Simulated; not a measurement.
# From PBEsol to G0W0: Te2Mo (layers cut from the bulk crystal), part 2 of 2

Aim: the quasiparticle gap of Te2Mo (layers cut from the bulk crystal), starting from PBEsol.

PBEsol, then G0W0 on it, plane waves, PAW. Known limits of the many-body steps: not at the basis limit; coarse mesh for a sheet; no spin-orbit coupling.

So far. Step 3 (Bands along the symmetry lines): The gap is indirect, with the least direct gap 0.44 eV higher.

## 4. The quasiparticle correction

G0W0 replaces the xc potential by the self-energy, built once from these orbitals. Only a window of levels is corrected, while the sums run over the empty bands that the input names.

This step: G0W0 on PBEsol, plane waves, PAW.

Input file input.yaml:

```yaml
crystal:
  lattice:
    - [3.4364759577, 0.0, 0.0]
    - [-1.7182379789, 2.9760754789, 0.0]
    - [0.0, 0.0, 70.5]
  atoms:
    - { symbol: Te, position: [0.3333333333, 0.6666666667, 0.3323886752] }
    - { symbol: Mo, position: [0.6666666667, 0.3333333333, 0.3581347587] }
    - { symbol: Te, position: [0.3333333333, 0.6666666667, 0.3839389242] }
    - { symbol: Te, position: [0.6666666667, 0.3333333333, 0.4270085572] }
    - { symbol: Mo, position: [0.3333333333, 0.6666666667, 0.4527494713] }
    - { symbol: Te, position: [0.6666666667, 0.3333333333, 0.4784922028] }
    - { symbol: Te, position: [0.3333333333, 0.6666666667, 0.5215077972] }
    - { symbol: Mo, position: [0.6666666667, 0.3333333333, 0.5472505287] }
    - { symbol: Te, position: [0.3333333333, 0.6666666667, 0.5729914428] }
    - { symbol: Te, position: [0.6666666667, 0.3333333333, 0.6160610758] }
    - { symbol: Mo, position: [0.3333333333, 0.6666666667, 0.6418652413] }
    - { symbol: Te, position: [0.6666666667, 0.3333333333, 0.6676113248] }
  periodic: [true, true, false]
kpoints:
  mp_grid: { grid: [9, 9, 1] }
hamiltonian:
  xc: pbesol
scf:
  occupations: { method: fixed }
  convergence: { dr2_threshold: 1.0e-10 }
gw:
  n_empty_bands: 1637
  ecut_chi: 100.0
  qp_bands: [v2, c2]
  qp_kpoints: band_edges
  screening: { model: contour_deformation }
```

On the command line:

```sh
$ dft run input.yaml --threads 32 --pin off --max-ram 129024MiB --backend cuda --events-out ev --progress --plain --runs-dir out --devices 1 --max-vram 157GiB  # rebuilt from the run's record
```

Numbers of over 12 decimals in the logs are rounded to 6 here.

The log of the run:

```text
GPUs: using 1 of 1 available (devices: 1).
[...]
Crystal: 12 atoms, lattice volume = 721.018 Å³
Basis set: ecut = 420 eV, 13999 PW (Γ)
Bands: 111, of which v1, the nominal top of the filled ones, is band 92 counted from 1 (91 counted from 0)
Symmetry: 12 space group operations
[...]
k-points: 12 of 81
[...]
SCF iter   1: F=—  HF=-74805.159963 eV  |F-HF|=—  |Δ(HF+E_count)|=         —  Δρ=3.89e-3  dr2=2.04e-1  ethr=1.77e-3  ⟨swp⟩=7.6  Hψ=5897  notcnv=0  defer=190
[...]
SCF iter   6: F=—  HF=-74805.148274 eV  |F-HF|=—  |Δ(HF+E_count)|=   4.32e-5  Δρ=1.03e-4  dr2=4.49e-4  ethr=1.76e-7  ⟨swp⟩=4.0  Hψ=2905  notcnv=0  defer=200
[...]
SCF iter  14: F=—  HF=-74805.148246 eV  |F-HF|=—  |Δ(HF+E_count)|=  9.75e-10  Δρ=2.74e-7  dr2=2.33e-9  ethr=5.09e-12  ⟨swp⟩=3.4  Hψ=2064  notcnv=0  defer=191
[...]
SCF iter  16: F=-74805.148246 eV  HF=-74805.148246 eV  |F-HF|=7.13e-10  |Δ(HF+E_count)|=  3.49e-10  Δρ=5.71e-8  dr2=5.49e-11  ethr=1.00e-12  ⟨swp⟩=24.0  Hψ=8660  notcnv=0
SCF 1 converged in 16 iterations: F = -74805.148246 eV  dr2 = 5.49e-11
[...]
the band table was solved once the SCF had ended and its energy, with any forces and stress, was formed, with the checks that follow a solve (7109 applications of the Hamiltonian). They found nothing against the state; the energy, forces and stress were not computed again (output.eigenvalues in the input reference)
[...]
G₀W₀ screening: q 1/12
[... further progress lines ...]
[...]
SCF converged after 16 iterations
Free energy (F): -74805.148246 eV
[...]
Internal energy: -74805.148246 eV  (E = F + TS)
E sigma→0 (E₀):  -74805.148246 eV
Fermi energy:    -4.579151 eV
[...]
--- Band table (eV; the first three rows and the last of 12) ---
[... rows of the band table ...]
  ° read free of the cell's end (the report's vacuum.weakly_bound_levels)
--- G₀W₀: contour deformation, 8 samples at zero and on the imaginary axis and 2 off it, 81 q-points, 1637 empty bands' worth ---
  eigenvalues of the whole cell's RPA ε∞ on this k-mesh (on a slab, of 1 + 4πα/V) = 1.3519, 8.3836, 8.3836; static W/v taken at q = 0 is 0.209149
  bands read: the sum over 1729 bands ends inside a degenerate multiplet in 1 slot, whose members it reads at an even weight; the widest, k=11: bands 1729 to 1730 (counted from 1) at 1/2 each
  gw.qp_kpoints: band_edges: 11 of 12 stored k-points solved, in 1 pass; an edge of the gap read off the rows below is read off those points alone
    valence top: of the k-points left out ik 2 came nearest to being solved in a further pass, in band 92 (counted from 1, as in the quasiparticle table): it holds the edge there only if its correction is more favourable than any solved in that band by at least 0.662 eV; those differ by 0.343 eV
    conduction bottom: of the k-points left out ik 2 came nearest to being solved in a further pass, in band 93 (counted from 1, as in the quasiparticle table): it holds the edge there only if its correction is more favourable than any solved in that band by at least 0.592 eV; those differ by 0.249 eV
    ik  band        ε_KS         Σx   Σc(E_QP)       V_xc       Z   E_QP_lin       E_QP  E_QP is
     0    91     -4.5872   -18.0681     0.3387   -17.7261  0.7391    -4.5905    -4.5905  root
     0    92     -4.5792   -18.2392     0.3093   -17.9581  0.7397    -4.5510    -4.5510  root
     0    93     -1.6338   -12.7204    -4.0592   -17.0529  0.7302    -1.3584    -1.3605  root
     0    94     -1.6338   -12.7204    -4.0592   -17.0529  0.7302    -1.3584    -1.3605  root
     1    91     -4.7162   -17.8044     0.4709   -17.2822  0.7438    -4.7675    -4.7674  root
     1    92     -4.5798   -16.9029     0.6215   -16.0976  0.7606    -4.7642    -4.7636  root
     1    93     -2.2105   -12.9986    -4.0595   -17.3613  0.7230    -1.9042    -1.9073  root
     1    94     -2.2024   -13.0414    -4.0290   -17.4073  0.7301    -1.8618    -1.8654  root
     3    91     -5.3299   -18.2049     0.8746   -17.2932  0.7274    -5.3670    -5.3670  root
     3    92     -5.2800   -18.3190     0.8134   -17.4947  0.7303    -5.2910    -5.2910  root
     3    93     -3.5378   -14.2187    -3.9110   -18.5535  0.7216    -3.1093    -3.1141  root
     3    94     -3.4050   -14.0582    -3.9840   -18.4695  0.7173    -2.9720    -2.9777  root
     4    91     -4.9675   -17.0160     0.7513   -16.1008  0.7478    -5.1320    -5.1314  root
     4    92     -4.8589   -17.1871     0.6716   -16.3816  0.7513    -4.9930    -4.9927  root
     4    93     -3.2702   -16.0949    -4.1246   -20.7422  0.7020    -2.7385    -2.7476  root
     4    94     -3.2421   -14.6546    -4.2598   -19.3826  0.7093    -2.7664    -2.7740  root
     5    91     -5.1392   -17.6011     0.7291   -16.7858  0.7412    -5.2256    -5.2253  root
     5    92     -4.9669   -16.9430     0.7551   -16.0100  0.7564    -5.1455    -5.1449  root
     5    93     -3.1251   -13.1366    -3.6906   -17.1330  0.7348    -2.8168    -2.8193  root
     5    94     -3.0219   -13.1528    -3.7545   -17.2375  0.7310    -2.6886    -2.6917  root
     6    91     -5.3726   -18.8272     0.8571   -18.0224  0.7164    -5.3204    -5.3203  root
     6    92     -5.3310   -18.8520     0.8167   -18.0976  0.7202    -5.2688    -5.2687  root
     6    93     -3.8650   -13.6042    -3.4296   -17.3846  0.7357    -3.5118    -3.5142  root
     6    94     -3.6762   -13.5775    -3.5331   -17.4795  0.7317    -3.3042    -3.3073  root
     7    91     -5.1574   -17.7662     0.6932   -17.0487  0.7272    -5.1817    -5.1817  root
     7    92     -5.0860   -17.8367     0.6531   -17.1668  0.7326    -5.1028    -5.1028  root
     7    93     -3.7200   -14.4177    -3.7019   -18.5484  0.7238    -3.2870    -3.2912  root
     7    94     -3.5495   -14.3045    -3.7778   -18.5113  0.7202    -3.1157    -3.1206  root
     8    91     -5.0297   -17.2454     0.5693   -16.6319  0.7313    -5.0740    -5.0740  root
     8    92     -4.9275   -17.4537     0.5034   -16.9273  0.7359    -4.9505    -4.9505  root
     8    93     -3.3079   -15.6506    -4.1324   -20.2837  0.7051    -2.7991    -2.8073  root
     8    94     -3.2593   -15.6833    -4.1598   -20.3497  0.7008    -2.7438    -2.7528  root
     9    91     -5.2326   -18.3415     0.6563   -17.7462  0.7155    -5.1716    -5.1715  root
     9    92     -5.1597   -18.3981     0.6163   -17.8487  0.7210    -5.0928    -5.0927  root
     9    93     -3.9812   -13.9445    -3.4159   -17.7393  0.7326    -3.5995    -3.6022  root
     9    94     -3.7626   -13.9148    -3.5207   -17.8269  0.7297    -3.3678    -3.3712  root
    10    91     -5.0543   -17.8824     0.3861   -17.5777  0.7166    -4.9729    -4.9727  root
    10    92     -4.9543   -18.0935     0.3056   -17.8946  0.7204    -4.8478    -4.8476  root
    10    93     -3.5616   -14.8580    -3.8522   -19.1560  0.7173    -3.1105    -3.1157  root
    10    94     -3.4751   -12.9939    -3.6480   -17.0149  0.7429    -3.0990    -3.1021  root
    11    91     -4.8905   -17.9169     0.1751   -17.8611  0.7154    -4.7715    -4.7712  root
    11    92     -4.7656   -18.2502     0.0801   -18.3290  0.7177    -4.6070    -4.6066  root
    11    93     -3.7700   -12.8602    -3.4823   -16.7018  0.7459    -3.4082    -3.4107  root
    11    94     -3.5542   -15.4254    -3.9721   -19.8766  0.7116    -3.0690    -3.0752  root
```

Wall time 4.5 min (1 × NVIDIA GB200 with 32 threads of Arm Neoverse V2, shared host); peak memory 13 GiB; 13 min of CPU time.

This step gave:

| Item | Value |
| --- | --- |
| bands summed | 1729 |
| plane waves in the screening matrix | 1621 |
| q-points in the mesh | 81 |
| G0W0 gap on the mesh | 0.9488 eV |
| k of the valence top | 0, 0, 0 |
| k of the conduction bottom | 0.2222, 0.2222, 0 |
| starting gap on the mesh | 0.5980 eV |
| Z at the valence top | 0.7397 |
| Z at the conduction bottom | 0.7326 |
| least direct G0W0 gap on the computed points | 1.196 eV |

The gap on the mesh goes from 0.60 eV to 0.95 eV, a correction of +0.35 eV. Between the two edge states, bare exchange in place of the xc potential would open the gap by 4.08 eV, and correlation takes back 3.73 eV. The start differs from the 0.55 eV found before because this mesh misses an edge.

Limits: finite bands, cutoff and mesh; coarse mesh for a sheet; no spin-orbit coupling. v1 is the top filled band, c1 the lowest empty one. Levels before and after the correction, in eV, zero at the valence-band top of each column:

```csv
,conduction bottom,valence top
Kohn-Sham,0.60,0.00
G0W0,0.95,0.00
```

```csv
,level,occupation,energy (eV)
Kohn-Sham,Γ v2,2,-0.008
Kohn-Sham,Γ v1,2,0.000
Kohn-Sham,Γ c1-c2,0,2.945
Kohn-Sham,(0.222 0.222 0) v2,2,-0.653
Kohn-Sham,(0.222 0.222 0) v1,2,-0.581
Kohn-Sham,(0.222 0.222 0) c1,0,0.598
Kohn-Sham,(0.222 0.222 0) c2,0,0.817
G0W0,Γ v2,2,-0.039
G0W0,Γ v1,2,0.000
G0W0,Γ c1-c2,0,3.190
G0W0,(0.222 0.222 0) v2,2,-0.621
G0W0,(0.222 0.222 0) v1,2,-0.542
G0W0,(0.222 0.222 0) c1,0,0.949
G0W0,(0.222 0.222 0) c2,0,1.180
```

The parts of the quasiparticle energy at the two band edges (eV; QP = start + Σx + Σc − Vxc):

| run | edge | start | Σx | Σc | Vxc | Z | QP |
| --- | --- | --- | --- | --- | --- | --- | --- |
| G0W0 | valence top | -4.58 | -18.24 | 0.31 | -17.96 | 0.74 | -4.55 |
| G0W0 | conduction bottom | -3.98 | -13.94 | -3.42 | -17.74 | 0.73 | -3.60 |

The mesh misses an edge: the PBEsol gap is 0.60 eV on it and 0.55 eV over path and its own mesh together. Taking the shift of +0.35 eV as rigid gives 0.90 eV for the zone.

## 5. What spin-orbit coupling does to the gap

Spin-orbit coupling can split or shift the edges; a non-collinear run measures by how much.

This step: DFT, PBEsol with spin-orbit coupling, plane waves, PAW.

Changes to input.yaml since step 4:

```diff
@@ -20,3 +20,11 @@
 kpoints:
-  mp_grid: { grid: [9, 9, 1] }
+  mp_grid: { grid: [6, 6, 1] }
+  band_path:
+    path:
+      - [0.0, 0.0, 0.0]
+      - [0.5, 0.0, 0.0]
+      - [0.3333333333, 0.3333333333, 0.0]
+      - [0.0833333333, 0.0, 0.0]
+      - [0.2222222222, 0.2222222222, 0.0]
+    npoints: 1
 hamiltonian:
@@ -24,9 +32,10 @@
 scf:
-  occupations: { method: fixed }
-  convergence: { dr2_threshold: 1.0e-10 }
-gw:
-  n_empty_bands: 1637
-  ecut_chi: 100.0
-  qp_bands: [v2, c2]
-  qp_kpoints: band_edges
-  screening: { model: contour_deformation }
+  occupations: { method: fermi_dirac, width: 0.02 }
+  n_extra_bands: 16
+magnetization:
+  noncollinear: true
+  spin_orbit: true
+output:
+  eigenvalues: true
+  forces: true
+  stress: true
```

The log of the run:

```text
[...]
GPUs: using 1 of 1 available (devices: 1).
[...]
non-collinear run that drives no moment, with spin-orbit: no starting moment large enough to seed its density (crystal.atoms[].spin), no starting occupations that ask for one, no magnetisation constraint and no magnetic field, so the semilocal B_xc is pinned to zero
[...]
GPU FFT provider: cuFFT
GPU libraries: cuBLAS 13.8.1, cuFFT 12.4.0, cuSOLVER 12.3.2
[...]
Crystal: 12 atoms, lattice volume = 721.018 Å³
Basis set: ecut = 420 eV, 13999 PW (Γ), exchange–correlation on 48×48×960 points (8 copies of the dense FFT grid, shifted against one another)
Bands: 200, of which v1, the nominal top of the filled ones, is band 184 counted from 1 (183 counted from 0)
Symmetry: 12 space group operations + 12 with time reversal
[...]
k-points: 7 of 36
Projection manifold: j_resolved (fully-relativistic pseudo-atomic orbitals)
[...]
GPU buffer pool allocated for 276480 grid points (all kernels)
[...]
SCF iter   1: F=—  HF=-74833.721138 eV  |F-HF|=—  |Δ(HF+E_count)|=         —  Δρ=3.12e-2  dr2=9.18e0  dr2_m=0.00e0 (ungated)  ethr=3.10e-3  |M|=0.00e0 ∫|m|=0.00e0 μB  |m|>n=0.0e0 m-floor=0.0e0 τ_xc=0.0e0  β_m=0.30  ⟨swp⟩=11.6  Hψ=4854  notcnv=0
[...]
spin=Noncollinear: Resta preconditioning applied to the charge; magnetization (m_x, m_y, m_z) channels mix plain (no charge-response kernel on spin).
[...]
site 6: m = (+0.0000, +0.0000, +0.0000) μB, |m| = 0.0000 μB  (R = 1.11 Å)
  site 7: m = (+0.0000, +0.0000, +0.0000) μB, |m| = 0.0000 μB  (R = 1.11 Å)
  site 8: m = (+0.0000, +0.0000, +0.0000) μB, |m| = 0.0000 μB  (R = 1.11 Å)
  site 9: m = (+0.0000, +0.0000, +0.0000) μB, |m| = 0.0000 μB  (R = 1.11 Å)
  site 10: m = (+0.0000, +0.0000, +0.0000) μB, |m| = 0.0000 μB  (R = 1.11 Å)
  site 11: m = (+0.0000, +0.0000, +0.0000) μB, |m| = 0.0000 μB  (R = 1.11 Å)
Free energy (F): -74830.926908 eV
[...]
Internal energy: -74830.926908 eV  (E = F + TS)
E sigma→0 (E₀):  -74830.926908 eV
Entropy (-TS):   -0.000000 eV (-0.000 meV/atom)
Fermi energy:    -4.246009 eV
[...]
--- Forces (eV/Å), atoms counted from 1 ---
  atom   1  Te     0.00000000    -0.00000000    -0.13155472
  atom   2  Mo     0.00000000     0.00000000    -0.08616861
  atom   3  Te     0.00000000    -0.00000000    -0.03345901
  atom   4  Te    -0.00000000     0.00000000    -0.00276132
  atom   5  Mo     0.00000000    -0.00000000    -0.00477437
  atom   6  Te    -0.00000000     0.00000000    -0.00508023
  atom   7  Te     0.00000000    -0.00000000     0.00508023
  atom   8  Mo    -0.00000000     0.00000000     0.00477437
  atom   9  Te     0.00000000    -0.00000000     0.00276132
  atom  10  Te     0.00000000     0.00000000     0.03345901
  atom  11  Mo    -0.00000000    -0.00000000     0.08616861
  atom  12  Te    -0.00000000     0.00000000     0.13155472
  max |Σ_I F_I| component: 5.20e-18 eV/Å
--- 2D stress c σ (N/m, compression-positive) ---
       10.218224       0.000000       0.000000
        0.000000      10.218224       0.000000
        0.000000       0.000000       0.000000
  P = ½ c Tr σ = 10.2182 N/m
--- Band table (eV; the first three rows and the last of 7) ---
[... rows of the band table ...]
  ° read free of the cell's end (the report's vacuum.weakly_bound_levels)
[key lines of the parts left out:]
SCF converged after 14 iterations
Magnetization: |M| = 0.0000 μB,  M = (+0.0000, +0.0000, +0.0000) μB
```

Run time: 3.2 s. Hardware: 1 × NVIDIA GB200 with 32 threads; peak memory 2 GiB; 14 s of CPU time.

Numbers from this step:

| Property | Result |
| --- | --- |
| gap | 0.5903 eV |
| valence top at | Γ |
| conduction bottom at | k = (0.222, 0.222, 0.000) |
| least direct gap | 0.9488 eV |
| cell height | 70.5 Å |
| thickness between outer atoms | 23.63 Å |
| ionisation potential (top face) | 4.547 eV |
| electron affinity (top face) | 3.957 eV |

The gap stands +0.04 eV against PBEsol.

With spin-orbit coupling the PBEsol gap goes from 0.551 eV to 0.590 eV, a change of +0.039 eV, read at the same corners and edge points and on the mesh. Added to the G0W0 gap, 0.902 eV (0.949 eV on the mesh, less 0.047 eV for edges off it), it gives 0.941 eV.

## 6. Results

```yaml
pbesol_gap: 0.55 eV, indirect
g0w0_gap_on_the_mesh: 0.95 eV, from k = Γ to k = (0.222, 0.222, 0.000)
g0w0_gap_over_the_zone_rigid_shift: 0.90 eV
with_the_spin_orbit_change: 0.94 eV
gw_settings: 9×9×1 mesh, 1637 empty bands, screening to 100 eV
known_limits: not at the basis limit; coarse mesh for a sheet
```

In words: G0W0 changes the gap by +0.35 eV, from 0.60 eV to 0.95 eV on the mesh: the valence edge shifts by +0.03 eV and the conduction edge by +0.38 eV on the run's own scale; in a sheet such absolute shifts are far from their band limit. Z is 0.74 and 0.73 at the edges, as usual for well-defined quasiparticles. The GW step took 4.5 min, about 137 times the 2 s of the PBEsol step. The run is at finite bands, cutoff and mesh; with a second rung (759 bands and 55 eV gave 0.87 eV, 1729 bands and 100 eV 0.95 eV), a line in one over the bands estimates the limit at 1.01 eV on this mesh. The mesh in the plane is coarse for a sheet; gap and any exciton binding can still move on denser ones.

[Paths, hosts, dates, memory and timing lines, banners, echoed tables and standing remarks are left out of the program output.]

[Logs are printed without paths, hosts, clocks, repeated set-up lines and the standing remarks that a program may print on its own settings, such as how far it seeks lower states.]

[Runs of the session that timed out or met a known fault of the program may be left out.]

[Cells called generated may have been cut or substituted from an entry of the Crystallography Open Database or the Materials Project.]

[Hosts, paths, dates, database ids (printed as entryN), source tags and the programs' standing remarks are cut or masked in the printed files.]
